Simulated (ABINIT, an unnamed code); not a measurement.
# Quasiparticle gap of CsBH4 (F-43m) in ABINIT, part 3 of 3

Aim: the G0W0 gap of CsBH4 (F-43m) on LDA, step by step.

ABINIT 10.8.3.22 (patched build); LDA and many-body steps on it, plane waves. Known limits of the many-body steps: not at the basis limit; no spin-orbit coupling; coarse k mesh.

So far. Step 4 (Empty states on the mesh, 2×2×2 mesh, 60 bands): On this mesh the gap is 5.297 eV. Step 5 (Screening, 2×2×2 mesh, 56 bands, screening to 98 eV): Local fields lower ε∞ by 14 %. On a Γ-centred mesh this coarse the value itself is usually too large, while a short band sum pulls it down.

### Step 6. Self-energy, 2×2×2 mesh, 56 bands, screening to 98 eV

The self-energy is evaluated for the states that the input lists, and the levels follow from it, in one-shot runs by the linearised quasiparticle equation.

This step: G0W0 on LDA, plane waves, norm-conserving pseudopotentials.

File run.abi:

```
acell 3*1.0 Angstrom
rprim 
  0.000000000000 3.665985860000 3.665985860000
  3.665985860000 0.000000000000 3.665985860000
  3.665985860000 3.665985860000 0.000000000000
ntypat 3
znucl 55 5 1
natom 6
typat 1 2 3 3 3 3
xred 
  0.000000000000 0.000000000000 0.000000000000
  0.500000000000 0.500000000000 0.500000000000
  0.596621622500 0.596621622500 0.596621622500
  0.210135132500 0.596621622500 0.596621622500
  0.596621622500 0.596621622500 0.210135132500
  0.596621622500 0.210135132500 0.596621622500
pp_dirpath "pseudos"
pseudos "Cs.upf, B.upf, H.upf"
ecut 34
ngkpt 2 2 2
nshiftk 1
shiftk 0 0 0
kptopt 1
chksymbreak 0
istwfk *1
occopt 1
irdwfk 1
optdriver 4
nband 56
gwcalctyp 0
ecutsigx 34
symsigma 1
nkptgw 2
kptgw 
  0.5000000000 0.5000000000 0.0000000000
  0.0000000000 0.0000000000 0.0000000000
bdgw 
  7 10
  6 12
ecuteps 3.6
irdscr 1
ppmodel 1
indata_prefix "in"
outdata_prefix "out"
tmpdata_prefix "tmp"
```

On the command line:

```sh
> abinit run.abi > log
```

Numbers of over 12 decimals in the logs are rounded to 6 here.

What it wrote:

```text
.Version 10.8.3.22 of ABINIT. v10.8.2 released Aug 2026.

 Symmetries : space group F-4 3 m (#216); Bravais cF (face-center cubic)
[... echo of the input left out ...]
== DATASET  1 ==================================================================
-   mpi_nproc: 1, omp_nthreads: -1 (-1 if OMP is not activated)

--- !DatasetInfo
iteration_state: {dtset: 1, }
dimensions: {natom: 6, nkpt: 3, mband: 56, nsppol: 1, nspinor: 1, nspden: 1, mpw: 6346, }
cutoff_energies: {ecut:  34.0, pawecutdg:  -1.0, }
electrons: {nelect:   1.60000000E+01, charge:   0.00000000E+00, occopt:   1.00000000E+00, tsmear:   1.00000000E-02, }

 SIGMA: Calculation of the GW corrections

 Based on a program developped by R.W. Godby, V. Olevano, G. Onida, and L. Reining.
 Incorporated in ABINIT by V. Olevano, G.-M. Rignanese, and M. Torrent.
.Using double precision arithmetic ; gwpc =  8

[... cell and pseudopotentials left out ...]
--------------------------------------------------------------------------------

 ==== K-mesh for the wavefunctions ====
 Number of points in the irreducible wedge :     3
[... list of points left out ...]
 Together with 24 symmetry operations and time-reversal symmetry
 yields     8 points in the full Brillouin Zone.

 ==== Q-mesh for screening function ====
 Number of points in the irreducible wedge :     3
[... list of points left out ...]
 Together with 24 symmetry operations and time-reversal symmetry
 yields     8 points in the full Brillouin Zone.

 vcoul_init : cutoff-mode = AUXILIARY_FUNCTION
 q-points for optical limit:   1
     1)      0.000010    0.000020    0.000030
 setmesh: FFT mesh size selected  =    54x   54x   54
          total number of points  =       157464

 Number of electrons calculated from density =   16.0000; Expected =   16.0000
 average of density, n =  0.024061
 r_s =    2.1488
 omega_plasma =   14.9629 [eV]

 === KS Band Gaps ===
  >>>> For spin  1
   Minimum direct gap =   5.2971 [eV], located at k-point      :   0.5000  0.5000  0.0000
   Fundamental gap    =   5.2971 [eV], Top of valence bands at :   0.5000  0.5000  0.0000
                                       Bottom of conduction at :   0.5000  0.5000  0.0000
 SIGMA fundamental parameters:
 PLASMON POLE MODEL  1
 number of plane-waves for SigmaX                 6231
 number of plane-waves for SigmaC and W            229
 number of plane-waves for wavefunctions          6231
 number of bands                                    56
 number of independent spin polarizations            1
 number of spinorial components                      1
 number of k-points in IBZ                           3
 number of q-points in IBZ                           3
 number of symmetry operations                      24
 number of k-points in BZ                            8
 number of q-points in BZ                            8
 number of frequencies for dSigma/dE                 9
 frequency step for dSigma/dE [eV]                0.25
 number of omega for Sigma on real axis              0
 max omega for Sigma on real axis  [eV]           0.00
 zcut for avoiding poles [eV]                     0.10

 EPSILON^-1 parameters (SCR file):
 dimension of the eps^-1 matrix on file            229
 dimension of the eps^-1 matrix used               229
 number of plane-waves for wavefunctions          6231
 number of bands                                    56
 number of q-points in IBZ                           3
 number of frequencies                               2
 number of real frequencies                          1
 number of imag frequencies                          1

 matrix elements of self-energy operator (all in [eV])

 Perturbative Calculation

--- !SelfEnergy_ee
iteration_state: {dtset: 1, }
kpoint     : [   0.500,    0.500,    0.000, ]
spin       : 1
KS_gap     :    5.297
QP_gap     :    7.966
Delta_QP_KS:    2.669
data: !SigmaeeData |
     Band     E0 <VxcDFT>   SigX SigC(E0)      Z dSigC/dE  Sig(E)    E-E0       E
        7  -1.916 -12.132 -15.856   2.294   0.812  -0.231 -13.293  -1.161  -3.077
        8  -1.916 -12.132 -15.856   2.294   0.812  -0.231 -13.293  -1.161  -3.077
        9   3.381  -6.841  -2.774  -2.336   0.871  -0.148  -5.333   1.508   4.889
       10   5.981  -7.806  -3.071  -2.633   0.863  -0.159  -5.993   1.813   7.793

--- !SelfEnergy_ee
iteration_state: {dtset: 1, }
kpoint     : [   0.000,    0.000,    0.000, ]
spin       : 1
KS_gap     :    5.702
QP_gap     :    8.447
Delta_QP_KS:    2.745
data: !SigmaeeData |
     Band     E0 <VxcDFT>   SigX SigC(E0)      Z dSigC/dE  Sig(E)    E-E0       E
        6  -1.942 -12.060 -15.855   2.342   0.811  -0.234 -13.238  -1.178  -3.121
        7  -1.942 -12.060 -15.855   2.342   0.811  -0.234 -13.238  -1.178  -3.121
        8  -1.942 -12.060 -15.855   2.342   0.811  -0.234 -13.238  -1.178  -3.121
        9   3.759  -7.386  -3.113  -2.458   0.863  -0.158  -5.819   1.567   5.326
       10   4.778  -7.622  -3.174  -2.434   0.866  -0.155  -5.877   1.745   6.523
       11   4.778  -7.622  -3.174  -2.434   0.866  -0.155  -5.877   1.745   6.523
       12   4.778  -7.622  -3.174  -2.434   0.866  -0.155  -5.877   1.745   6.523

== END DATASET(S) ==============================================================
================================================================================

 -outvars: echo values of variables after computation  --------
           etotal      0.0000000000E+00
            nband          56
             nkpt           3
          spgroup         216
 [... the other variables as echoed above ...]

 Calculation completed.
```

This step gave:

```
G0W0 gap on the points computed              : 7.966 eV
starting gap on the mesh                     : 5.297 eV
k of the valence top                         : 0.5, 0.5, 0
k of the conduction bottom                   : 0.5, 0.5, 0
Z at the valence top                         : 0.812
Z at the conduction bottom                   : 0.871
least direct G0W0 gap on the computed points : 7.966 eV
```

The gap on the mesh goes from 5.30 eV to 7.97 eV, a correction of +2.67 eV.

Limits: finite bands, cutoff and mesh; no spin-orbit coupling; coarse k mesh. v1 is the top filled band, c1 the lowest empty one. The levels before and after the correction (eV, zero at the valence-band top of each column):

```
           conduction bottom  valence top
Kohn-Sham               5.30         0.00
     G0W0               7.97         0.00
```

```
                       level  energy (eV)
Kohn-Sham  (0.5 0.5 0) v2-v1        0.000
Kohn-Sham     (0.5 0.5 0) c1        5.297
Kohn-Sham     (0.5 0.5 0) c2        7.897
     G0W0  (0.5 0.5 0) v2-v1        0.000
     G0W0     (0.5 0.5 0) c1        7.966
     G0W0     (0.5 0.5 0) c2       10.870
```

### Step 8. Summary of results

```yaml
lda_gap: 5.30 eV, direct
g0w0_gap_on_the_mesh: 7.97 eV
gw_settings: 2×2×2 mesh, 56 bands, screening to 98 eV, Godby-Needs plasmon pole
known_limits: not at the basis limit; no spin-orbit coupling; coarse k mesh
```

G0W0 moves the gap on the mesh from 5.30 eV to 7.97 eV (+2.67 eV), with Z of 0.81 and 0.87 at the edges. Local fields lower the RPA ε∞ on this mesh from 2.74 to 2.35; a Γ-centred mesh this coarse tends to raise both, most where the direct gap is narrow, while a short band sum lowers them. Only 2 of the mesh's irreducible points were corrected, so a valley elsewhere could overtake. The dearest step here is «bands along the symmetry lines». Bands and cutoff are finite, so the gap is not at the basis limit. The miss can reach some tenths of an eV and take either sign; the mesh is an error of its own. In the G0W0 run levels were corrected at 2 k points alone, so a gap called «on the mesh» is the least over those, and an edge elsewhere would be missed. The 2×2×2 mesh is coarse for this cell, which bears on the long-range parts of exchange and screening. The many-body steps are scalar-relativistic: spin-orbit coupling is not in them.

[Paths, hosts, dates, memory and timing lines, banners, echoed tables and standing remarks are left out of the program output.]

[Logs are printed without paths, hosts, clocks, repeated set-up lines and the standing remarks that a program may print on its own settings, such as how far it seeks lower states.]

[Runs of the session that timed out or met a known fault of the program may be left out.]

[Hosts, paths, dates, database ids (printed as entryN), source tags and the programs' standing remarks are cut or masked in the printed files.]

[G0W0 gaps are taken among the corrected bands and points alone; a level outside them can change the order at an edge.]

[Where the unnamed code stands beside ABINIT at settings called matched, ABINIT's density can come from a denser mesh and the files from another edition; pairs whose starting gaps differed by over 0.03 eV were left out, so agreement reads better than it is.]
